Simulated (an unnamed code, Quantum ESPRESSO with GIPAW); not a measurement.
# C_Q, η_Q and the second-order shift of 25Mg in MgF2 (Sellaite)

A plane-wave PAW calculation (PBE, the unnamed code) gives this electric field gradient, in 10²¹ V/m² and Cartesian axes, at one Mg site of MgF2 (Sellaite) (atom 1; MgF6; site symmetry mmm):

```
      0.2476        0.4015        0.0000
      0.4015        0.2476        0.0000
      0.0000        0.0000       -0.4951
```

25Mg has spin 5/2, Q = 0.1994 barn and |γ|/2π = 2.6083 MHz/T. The cell is the P4_2/mnm form of a database entry, atoms and cell relaxed, static and at 0 K. 

**Task.** Find C_Q, η_Q and ν_Q, and the shift and width of the central transition under fast MAS at 9.4 T and 18.8 T.

1. The tensor is symmetric and traceless. Its eigenvalues, ordered by size, are V_xx = -0.1539, V_yy = -0.4951 and V_zz = 0.6491.

2. η_Q = (V_xx − V_yy)/V_zz = 0.526.

3. C_Q = eQV_zz/h. One unit of 10²¹ V/m² with one barn gives 24.18 MHz, so C_Q = 24.18 × 0.1994 × 0.6491 = 3.130 MHz. A spectrum shows its size, not its sign.

4. ν_Q = 3C_Q/[2I(2I−1)] = 0.469 MHz in size, and P_Q = |C_Q|√(1 + η²/3) = 3.271 MHz.

5. The resonances lie at ν0 = 24.52 and 49.04 MHz, so ν_Q/ν0 is 0.019 at most and second order holds. The centre of gravity moves by δ_Q = −(3/40)(P_Q/ν0)² F × 10⁶ ppm, with F = [I(I+1) − 3/4]/[I²(2I−1)²] = 0.08: -107 ppm at 9.4 T and -26.7 ppm at 18.8 T.

6. Summing the second-order term over orientations gives a full width of 248 ppm (6.1 kHz) and 61.9 ppm (3.0 kHz). In ppm both fall as 1/B²: (9.4/18.8)² = 0.250. The spinning rate must pass the static width for this shape to show cleanly.

The run (unnamed code, SCF and fields at the nuclei, PBE, MgF2, 6 atoms, k-mesh 4×4×6, cutoff 420 eV) took 0.98 s on 2 threads of Arm Neoverse V2, shared host.

[Banner, clock, file and message-heading lines were taken out of the pw.x and gipaw.x logs.]

[Logs are printed without paths, hosts, clocks, repeated set-up lines and the standing remarks that a program may print on its own settings, such as how far it seeks lower states.]

[Hosts, paths, dates, database ids (printed as entryN), source tags and the programs' standing remarks are cut or masked in the printed files.]

[This study's Quantum ESPRESSO runs used a patched development version (8.0dev).]
